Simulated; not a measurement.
# GaSb: band edges against volume

How do the gap and the masses of GaSb follow its volume? The cell was relaxed beforehand at this level; its volume lies 0.7 % over that of the starting entry.

Method: DFT r2SCAN, spin-orbit coupling, plane waves, PAW; PAW set soft_1.

The database entry behind the starting cell differs from later determinations by our own check (about 0.4 % long), so it need not match the best structure at ambient conditions.

### Step 1. The starting structure

The structure is cubic, space group F-43m (No. 216). The conventional cell has a = 6.133 Å, b = 6.133 Å, c = 6.133 Å, α = 90.00°, β = 90.00°, γ = 90.00°. Ga has 4 Sb at 2.66 Å nearest. Nearest to Sb lie 4 Ga at 2.66 Å. Farther neighbours are not listed.

### Step 2. Tighter thresholds

The runs that follow take small differences, which need a base closer to rest than an ordinary relaxation gives.

Contents of input.yaml:

```yaml
crystal:
  lattice:
    - [0.0, 3.0664955273, 3.0664955273]
    - [3.0664955273, 0.0, 3.0664955273]
    - [3.0664955273, 3.0664955273, 0.0]
  atoms:
    - { symbol: Ga, position: [0.0, 0.0, 0.0] }
    - { symbol: Sb, position: [0.75, 0.75, 0.75] }
kpoints:
  mp_grid: { grid: [8, 8, 8] }
hamiltonian:
  xc: r2scan
  pseudopotentials: { kind: paw_fr, paw: { folder: soft_1 } }
scf:
  occupations: { method: gaussian, width: 0.01 }
output:
  forces: true
  stress: true
  eigenvalues: true
magnetization:
  noncollinear: true
  spin_orbit: true
relax:
  adjacent_minimum: "off"
  f_tol: 0.001
  max_steps: 60
  cell: { stress_tol: 0.01 }
```

The run is started by

```
> dft run input.yaml --threads 4 --pin off --max-ram 9216MiB --backend cpu --events-out ev --progress --plain --runs-dir out
```

Numbers of over 12 decimals in the logs are rounded to 6 here.

The log of the run:

```text
Engine: dft, x86_64-unknown-linux-gnu
Pseudopotentials: kind: paw_fr
Pseudopotential: Ga, paw, valence charge 13, recommended cutoff 500 eV (meta_gga), soft_1/Ga.paw
Pseudopotential: Sb, paw, valence charge 15, recommended cutoff 500 eV (meta_gga), soft_1/Sb.paw
Functional definition: r2SCAN
  parameter k0 = 0.174
  parameter k1 = 0.065
  parameter a1 = 4.9479
[...]
F+E_penalty+E_count = -10276.65464661 eV   max|allowed force component| = 1.065e-16 eV/Å   (the final SCF, on the basis selected at the relaxed cell)
  cell:  # Å, volume = 57.6709 Å³
    - [0.0, 3.0664955273, 3.0664955273]
    - [3.0664955273, 0.0, 3.0664955273]
    - [3.0664955273, 3.0664955273, 0.0]
  atoms:
    - { symbol: Ga, position: [0.0, 0.0, 0.0] }
    - { symbol: Sb, position: [0.750000, 0.750000, 0.750000] }
[key lines of the parts left out:]
SCF converged after 6 iterations
Magnetization: |M| = 0.0000 μB,  M = (+0.0000, +0.0000, +0.0000) μB
Free energy (F): -10276.654647 eV
Fermi energy:    7.858404 eV
P = ⅓ Tr σ = -0.0007 GPa (-0.007 kbar)
```

Elapsed: 34 s, on 4 threads of AMD EPYC (Zen 3), shared host; peak memory 0.83 GiB.

Little changed from the start: no atom moved by 0.005 Å and no cell edge by 0.1 %.

This step gave:

- free energy: -10276.6546 eV
- pressure: -6.76e-4 GPa
- energy per atom: -5138.3273 eV
- volume per atom: 28.84 Å³/atom
- VBM k: 0, 0, 0
- CBM k: 0, 0, 0
- gap on the ground-state mesh: 0.2017 eV
- direct gap on the ground-state mesh: 0.2017 eV

### Step 3. Cell, V/V0 = 1

A single point: the atoms stay put, and the electrons are solved self-consistently.

The unstrained member of the series.

Changes to input.yaml since step 2:

```diff
@@ -14,3 +14,3 @@
 scf:
-  occupations: { method: gaussian, width: 0.01 }
+  occupations: { method: gaussian, width: 0.02 }
 output:
@@ -22,6 +22 @@
   spin_orbit: true
-relax:
-  adjacent_minimum: "off"
-  f_tol: 0.001
-  max_steps: 60
-  cell: { stress_tol: 0.01 }
```

The log of the run:

```text
[...]
Crystal: 2 atoms, lattice volume = 57.671 Å³
Basis set: ecut = 500 eV, 1459 PW (Γ), exchange–correlation on 128×128×128 points (64 copies of the dense FFT grid, shifted against one another)
Bands: 36, of which v1, the nominal top of the filled ones, is band 28 counted from 1 (27 counted from 0)
[...]
k-point 0: bands = [... 24 lower, 7.7574, 7.7574, 7.7574, 7.7574, 7.9591, 7.9591, 10.3952, 10.3952, ... 4 higher]
  k-point 1: bands = [... 24 lower, 7.0531, 7.0531, 7.4842, 7.4847, 8.8573, 8.8573, 10.8130, 10.8130, ... 4 higher]
  k-point 2: bands = [... 24 lower, 6.5902, 6.5902, 7.0053, 7.0056, 8.6297, 8.6297, 11.3550, 11.3550, ... 4 higher]
  k-point 28: bands = [... 24 lower, 3.8981, 4.2218, 4.3382, 4.3545, 11.3216, 11.6947, 12.1577, 12.2007, ... 4 higher]
[key lines of the parts left out:]
SCF converged after 8 iterations
Magnetization: |M| = 0.0000 μB,  M = (+0.0000, +0.0000, +0.0000) μB
Free energy (F): -10276.654647 eV
Fermi energy:    7.858902 eV
P = ⅓ Tr σ = -0.0005 GPa (-0.005 kbar)
```

Elapsed: 16 s, on 4 threads; peak memory 0.81 GiB; 53 s of CPU time.

The pressure is 0.00 GPa.

The run ends at a pressure of 0.00 GPa.

### Step 4. Band edges, V/V0 = 1

The curvature is taken from levels at small steps around each extremum, in 13 directions and at two step lengths.

input.yaml, the sections that differ from step 3:

```yaml
scf:
  occupations: { method: gaussian, width: 0.01 }
  n_extra_bands: 16
output:
  eigenvalues: true
  eigenstates:
    kpoints:
      - [0.0, 0.0, 0.0]
      - [0.0, 0.003904383, 0.003904383]
      - [0.003904383, 0.0, 0.003904383]
      - [0.003904383, 0.003904383, 0.0]
      - [0.002760816, 0.002760816, 0.005521632]
      - [-0.002760816, 0.002760816, 0.0]
      - [0.002760816, 0.005521632, 0.002760816]
      - [-0.002760816, 0.0, 0.002760816]
      [... 204 more points cut here ...]
checkpoint:
  read: start.run
  write: ck
  compress: false
  write_wavefunctions: false
  write_every: 100000
# crystal, kpoints, hamiltonian, magnetization: as in step 3
```

The log of the run:

```text
[...]
Crystal: 2 atoms, lattice volume = 57.671 Å³
Basis set: ecut = 500 eV, 1459 PW (Γ), exchange–correlation on 128×128×128 points (64 copies of the dense FFT grid, shifted against one another)
Bands: 44, of which v1, the nominal top of the filled ones, is band 28 counted from 1 (27 counted from 0)
Symmetry: 24 space group operations + 24 with time reversal
[...]
k-point 0: bands = [... 24 lower, 7.7574, 7.7574, 7.7574, 7.7574, 7.9591, 7.9591, 10.3952, 10.3952, ... 12 higher]
  k-point 1: bands = [... 24 lower, 7.0530, 7.0530, 7.4842, 7.4847, 8.8573, 8.8573, 10.8130, 10.8130, ... 12 higher]
  k-point 2: bands = [... 24 lower, 6.5902, 6.5902, 7.0053, 7.0056, 8.6297, 8.6297, 11.3550, 11.3550, ... 12 higher]
  k-point 28: bands = [... 24 lower, 3.8981, 4.2218, 4.3382, 4.3545, 11.3216, 11.6947, 12.1577, 12.2007, ... 12 higher]
[key lines of the parts left out:]
SCF converged after 3 iterations
Magnetization: |M| = 0.0000 μB,  M = (+0.0000, +0.0000, +0.0000) μB
Free energy (F): -10276.654647 eV
Fermi energy:    7.858395 eV
```

Elapsed: 79 s, on 4 threads; peak memory 1.1 GiB; 5.1 min of CPU time.

Principal masses from central differences at 0.008 and 0.03 1/Å; none where several bands meet, where no mass tensor could be fitted or where the gap at the point is too small for a parabola. Band extrema:

| band | point | k1 | k2 | k3 | valleys in the zone | degeneracy | E - E_VBM (eV) | direct gap there (eV) | m1 (m_e) | m2 (m_e) | m3 (m_e) | DOS mass of one valley (m_e) | conductivity mass (m_e) | non-parabolicity (1/eV) |
| --- | --- | --- | --- | --- | --- | --- | --- | --- | --- | --- | --- | --- | --- | --- |
| conduction | Γ | 0 | 0 | 0 | 1 | 2 | 0.2017 | 0.2017 | 0.0154 | 0.0154 | 0.0154 | 0.0154 | 0.0154 | 4.1 |
| conduction | L | 0 | 0 | -0.5 | 4 | 2 | 0.4669 | 1.699 | 0.0876 | 0.0876 | 1.68 | 0.235 | 0.128 | 0.51 |
| conduction | Γ-X 0.83 | 0 | 0.4162 | 0.4162 | 6 | 2 | 0.8791 | 3.538 | 0.198 | 0.198 | 1.27 | 0.368 | 0.275 | - |
| valence | Γ | 0 | 0 | 0 | 1 | 4 | 0 | 0.2017 | - | - | - | - | - | - |

The gap is 0.202 eV.

### Step 5. Cell, V/V0 = 0.98

The volume is imposed; shape and ions relax where symmetry leaves them free.

The cell differs from the one that the last finished run ended in (a 4.337 → 4.308 Å, b 4.337 → 4.308 Å, c 4.337 → 4.308 Å).

input.yaml, the sections that differ from step 4:

```yaml
crystal:
  lattice:
    - [0.0, 3.0459144003, 3.0459144003]
    - [3.0459144003, 0.0, 3.0459144003]
    - [3.0459144003, 3.0459144003, 0.0]
  atoms:
    - { symbol: Ga, position: [0.0, 0.0, 0.0] }
    - { symbol: Sb, position: [0.75, 0.75, 0.75] }
scf:
  occupations: { method: gaussian, width: 0.02 }
output:
  forces: true
  stress: true
  eigenvalues: true
# kpoints, hamiltonian, magnetization: as in step 4
# checkpoint: removed
```

The log of the run:

```text
[...]
Crystal: 2 atoms, lattice volume = 56.518 Å³
Basis set: ecut = 500 eV, 1459 PW (Γ), exchange–correlation on 128×128×128 points (64 copies of the dense FFT grid, shifted against one another)
Bands: 36, of which v1, the nominal top of the filled ones, is band 28 counted from 1 (27 counted from 0)
[...]
k-point 0: bands = [... 24 lower, 8.0269, 8.0269, 8.0269, 8.0269, 8.3812, 8.3812, 10.6557, 10.6557, ... 4 higher]
  k-point 1: bands = [... 24 lower, 7.3131, 7.3131, 7.7440, 7.7446, 9.2087, 9.2087, 11.0841, 11.0841, ... 4 higher]
  k-point 2: bands = [... 24 lower, 6.8346, 6.8346, 7.2517, 7.2520, 8.9530, 8.9530, 11.6341, 11.6341, ... 4 higher]
  k-point 28: bands = [... 24 lower, 4.0691, 4.3934, 4.5129, 4.5280, 11.6657, 12.0382, 12.4356, 12.4817, ... 4 higher]
[key lines of the parts left out:]
SCF converged after 7 iterations
Magnetization: |M| = 0.0000 μB,  M = (+0.0000, +0.0000, +0.0000) μB
Free energy (F): -10276.650684 eV
Fermi energy:    8.204430 eV
P = ⅓ Tr σ = 1.1246 GPa (11.246 kbar)
```

Elapsed: 14 s, on 4 threads; peak memory 0.81 GiB.

The pressure is 1.12 GPa.

The run ends at a pressure of 1.12 GPa.

### Step 6. Band edges, V/V0 = 0.98

input.yaml, the sections that differ from step 5:

```yaml
scf:
  occupations: { method: gaussian, width: 0.01 }
  n_extra_bands: 16
output:
  eigenvalues: true
  eigenstates:
    kpoints:
      - [0.0, 0.0, 0.0]
      - [0.0, 0.003878179, 0.003878179]
      - [0.003878179, 0.0, 0.003878179]
      - [0.003878179, 0.003878179, 0.0]
      - [0.002742286, 0.002742286, 0.005484573]
      - [-0.002742286, 0.002742286, 0.0]
      - [0.002742286, 0.005484573, 0.002742286]
      - [-0.002742286, 0.0, 0.002742286]
      [... 151 more points cut here ...]
checkpoint:
  read: start.run
  write: ck
  compress: false
  write_wavefunctions: false
  write_every: 100000
# crystal, kpoints, hamiltonian, magnetization: as in step 5
```

The log of the run:

```text
[...]
Crystal: 2 atoms, lattice volume = 56.518 Å³
Basis set: ecut = 500 eV, 1459 PW (Γ), exchange–correlation on 128×128×128 points (64 copies of the dense FFT grid, shifted against one another)
Bands: 44, of which v1, the nominal top of the filled ones, is band 28 counted from 1 (27 counted from 0)
Symmetry: 24 space group operations + 24 with time reversal
[...]
k-point 0: bands = [... 24 lower, 8.0269, 8.0269, 8.0269, 8.0269, 8.3812, 8.3812, 10.6557, 10.6557, ... 12 higher]
  k-point 1: bands = [... 24 lower, 7.3131, 7.3131, 7.7440, 7.7446, 9.2087, 9.2087, 11.0841, 11.0841, ... 12 higher]
  k-point 2: bands = [... 24 lower, 6.8346, 6.8346, 7.2517, 7.2520, 8.9531, 8.9531, 11.6341, 11.6341, ... 12 higher]
  k-point 28: bands = [... 24 lower, 4.0691, 4.3934, 4.5129, 4.5280, 11.6657, 12.0383, 12.4356, 12.4817, ... 12 higher]
[key lines of the parts left out:]
SCF converged after 3 iterations
Magnetization: |M| = 0.0000 μB,  M = (+0.0000, +0.0000, +0.0000) μB
Free energy (F): -10276.650684 eV
Fermi energy:    8.204127 eV
```

The job ended after 62 s (4 threads; peak memory 0.93 GiB; 4 min of CPU time).

Principal masses from central differences at 0.008 and 0.03 1/Å; none where several bands meet, where no mass tensor could be fitted or where the gap at the point is too small for a parabola. Band extrema:

| band | point | k1 | k2 | k3 | valleys in the zone | degeneracy | E - E_VBM (eV) | direct gap there (eV) | m1 (m_e) | m2 (m_e) | m3 (m_e) | DOS mass of one valley (m_e) | conductivity mass (m_e) | non-parabolicity (1/eV) |
| --- | --- | --- | --- | --- | --- | --- | --- | --- | --- | --- | --- | --- | --- | --- |
| conduction | Γ | 0 | 0 | 0 | 1 | 2 | 0.3543 | 0.3543 | 0.0242 | 0.0242 | 0.0242 | 0.0242 | 0.0242 | 2.6 |
| conduction | L | 0 | 0.5 | 0 | 4 | 2 | 0.513 | 1.78 | 0.0889 | 0.0889 | 1.69 | 0.237 | 0.13 | 0.5 |
| valence | Γ | 0 | 0 | 0 | 1 | 4 | 0 | 0.3543 | - | - | - | - | - | - |

The gap is 0.354 eV, +153 meV against the first member of the series.

### Step 7. Cell, V/V0 = 1.02

The cell differs from the one that the last finished run ended in (a 4.308 → 4.365 Å, b 4.308 → 4.365 Å, c 4.308 → 4.365 Å).

input.yaml, the sections that differ from step 6:

```yaml
crystal:
  lattice:
    - [0.0, 3.0868040365, 3.0868040365]
    - [3.0868040365, 0.0, 3.0868040365]
    - [3.0868040365, 3.0868040365, 0.0]
  atoms:
    - { symbol: Ga, position: [0.0, 0.0, 0.0] }
    - { symbol: Sb, position: [0.75, 0.75, 0.75] }
scf:
  occupations: { method: gaussian, width: 0.02 }
output:
  forces: true
  stress: true
  eigenvalues: true
# kpoints, hamiltonian, magnetization: as in step 6
# checkpoint: removed
```

The log of the run:

```text
[...]
Crystal: 2 atoms, lattice volume = 58.824 Å³
Basis set: ecut = 500 eV, 1459 PW (Γ), exchange–correlation on 128×128×128 points (64 copies of the dense FFT grid, shifted against one another)
Bands: 36, of which v1, the nominal top of the filled ones, is band 28 counted from 1 (27 counted from 0)
[...]
k-point 0: bands = [... 24 lower, 7.4990, 7.4990, 7.4990, 7.4990, 7.5532, 7.5532, 10.1447, 10.1447, ... 4 higher]
  k-point 1: bands = [... 24 lower, 6.8033, 6.8033, 7.2349, 7.2354, 8.5201, 8.5201, 10.5522, 10.5522, ... 4 higher]
  k-point 2: bands = [... 24 lower, 6.3557, 6.3557, 6.7689, 6.7692, 8.3191, 8.3191, 11.0865, 11.0865, ... 4 higher]
  k-point 28: bands = [... 24 lower, 3.7339, 4.0571, 4.1704, 4.1878, 10.9891, 11.3630, 11.8903, 11.9307, ... 4 higher]
[key lines of the parts left out:]
SCF converged after 9 iterations
Magnetization: |M| = 0.0000 μB,  M = (+0.0000, +0.0000, +0.0000) μB
Free energy (F): -10276.650983 eV
Fermi energy:    7.528262 eV
P = ⅓ Tr σ = -1.0006 GPa (-10.006 kbar)
```

The job ended after 19 s (4 threads; peak memory 0.82 GiB).

The pressure is -1.00 GPa.

The run ends at a pressure of -1.00 GPa.

### Step 8. Band edges, V/V0 = 1.02

input.yaml, the sections that differ from step 7:

```yaml
scf:
  occupations: { method: gaussian, width: 0.01 }
  n_extra_bands: 16
output:
  eigenvalues: true
  eigenstates:
    kpoints:
      - [0.0, 0.0, 0.0]
      - [0.0, 0.003930241, 0.003930241]
      - [0.003930241, 0.0, 0.003930241]
      - [0.003930241, 0.003930241, 0.0]
      - [0.0027791, 0.0027791, 0.0055582]
      - [-0.0027791, 0.0027791, 0.0]
      - [0.0027791, 0.0055582, 0.0027791]
      - [-0.0027791, 0.0, 0.0027791]
      [... 151 more points cut here ...]
checkpoint:
  read: start.run
  write: ck
  compress: false
  write_wavefunctions: false
  write_every: 100000
# crystal, kpoints, hamiltonian, magnetization: as in step 7
```

The log of the run:

```text
[...]
Crystal: 2 atoms, lattice volume = 58.824 Å³
Basis set: ecut = 500 eV, 1459 PW (Γ), exchange–correlation on 128×128×128 points (64 copies of the dense FFT grid, shifted against one another)
Bands: 44, of which v1, the nominal top of the filled ones, is band 28 counted from 1 (27 counted from 0)
Symmetry: 24 space group operations + 24 with time reversal
[...]
k-point 0: bands = [... 24 lower, 7.4990, 7.4990, 7.4990, 7.4990, 7.5533, 7.5533, 10.1446, 10.1446, ... 12 higher]
  k-point 1: bands = [... 24 lower, 6.8033, 6.8033, 7.2349, 7.2354, 8.5201, 8.5201, 10.5522, 10.5522, ... 12 higher]
  k-point 2: bands = [... 24 lower, 6.3557, 6.3557, 6.7689, 6.7692, 8.3191, 8.3191, 11.0865, 11.0865, ... 12 higher]
  k-point 28: bands = [... 24 lower, 3.7339, 4.0571, 4.1704, 4.1878, 10.9890, 11.3629, 11.8903, 11.9308, ... 12 higher]
[key lines of the parts left out:]
SCF converged after 3 iterations
Magnetization: |M| = 0.0000 μB,  M = (+0.0000, +0.0000, +0.0000) μB
Free energy (F): -10276.650982 eV
Fermi energy:    7.526739 eV
```

It took 62 s on 4 threads; peak memory 0.94 GiB.

Principal masses from central differences at 0.008 and 0.03 1/Å; none where several bands meet, where no mass tensor could be fitted or where the gap at the point is too small for a parabola. Band extrema:

| band | point | k1 | k2 | k3 | valleys in the zone | degeneracy | E - E_VBM (eV) | direct gap there (eV) | m1 (m_e) | m2 (m_e) | m3 (m_e) | DOS mass of one valley (m_e) | conductivity mass (m_e) | non-parabolicity (1/eV) |
| --- | --- | --- | --- | --- | --- | --- | --- | --- | --- | --- | --- | --- | --- | --- |
| conduction | Γ | 0 | 0 | 0 | 1 | 2 | 0.0543 | 0.0543 | - | - | - | - | - | - |
| conduction | L | 0 | 0.5 | 0 | 4 | 2 | 0.4227 | 1.622 | 0.0865 | 0.0865 | 1.69 | 0.233 | 0.126 | 0.49 |
| valence | Γ | 0 | 0 | 0 | 1 | 4 | 0 | 0.0543 | - | - | - | - | - | - |

The gap is 0.054 eV, -147 meV against the first member of the series.

### Step 9. Cell, V/V0 = 0.96

The cell differs from the one that the last finished run ended in (a 4.365 → 4.278 Å, b 4.365 → 4.278 Å, c 4.365 → 4.278 Å).

input.yaml, the sections that differ from step 8:

```yaml
crystal:
  lattice:
    - [0.0, 3.0250513181, 3.0250513181]
    - [3.0250513181, 0.0, 3.0250513181]
    - [3.0250513181, 3.0250513181, 0.0]
  atoms:
    - { symbol: Ga, position: [0.0, 0.0, 0.0] }
    - { symbol: Sb, position: [0.75, 0.75, 0.75] }
scf:
  occupations: { method: gaussian, width: 0.02 }
output:
  forces: true
  stress: true
  eigenvalues: true
# kpoints, hamiltonian, magnetization: as in step 8
# checkpoint: removed
```

The log of the run:

```text
[...]
Crystal: 2 atoms, lattice volume = 55.364 Å³
Basis set: ecut = 500 eV, 1411 PW (Γ), exchange–correlation on 128×128×128 points (64 copies of the dense FFT grid, shifted against one another)
Bands: 36, of which v1, the nominal top of the filled ones, is band 28 counted from 1 (27 counted from 0)
[...]
k-point 0: bands = [... 24 lower, 8.3083, 8.3083, 8.3083, 8.3083, 8.8205, 8.8205, 10.9268, 10.9268, ... 4 higher]
  k-point 1: bands = [... 24 lower, 7.5841, 7.5841, 8.0152, 8.0157, 9.5746, 9.5746, 11.3663, 11.3663, ... 4 higher]
  k-point 2: bands = [... 24 lower, 7.0894, 7.0894, 7.5087, 7.5090, 9.2898, 9.2898, 11.9244, 11.9244, ... 4 higher]
  k-point 28: bands = [... 24 lower, 4.2472, 4.5722, 4.6948, 4.7087, 12.0218, 12.3944, 12.7247, 12.7747, ... 4 higher]
[key lines of the parts left out:]
SCF converged after 7 iterations
Magnetization: |M| = 0.0000 μB,  M = (+0.0000, +0.0000, +0.0000) μB
Free energy (F): -10276.638140 eV
Fermi energy:    8.564687 eV
P = ⅓ Tr σ = 2.3861 GPa (23.861 kbar)
```

Run time: 13 s. Hardware: 4 threads; peak memory 0.81 GiB.

The pressure is 2.39 GPa.

The run ends at a pressure of 2.39 GPa.

[end of part 1 of 3]

[Launcher and loader lines and one remark on files are left out of these logs.]

[Logs are printed without paths, hosts, clocks, repeated set-up lines and the standing remarks that a program may print on its own settings, such as how far it seeks lower states.]

[Hosts, paths, dates, database ids (printed as entryN), source tags and the programs' standing remarks are cut or masked in the printed files.]
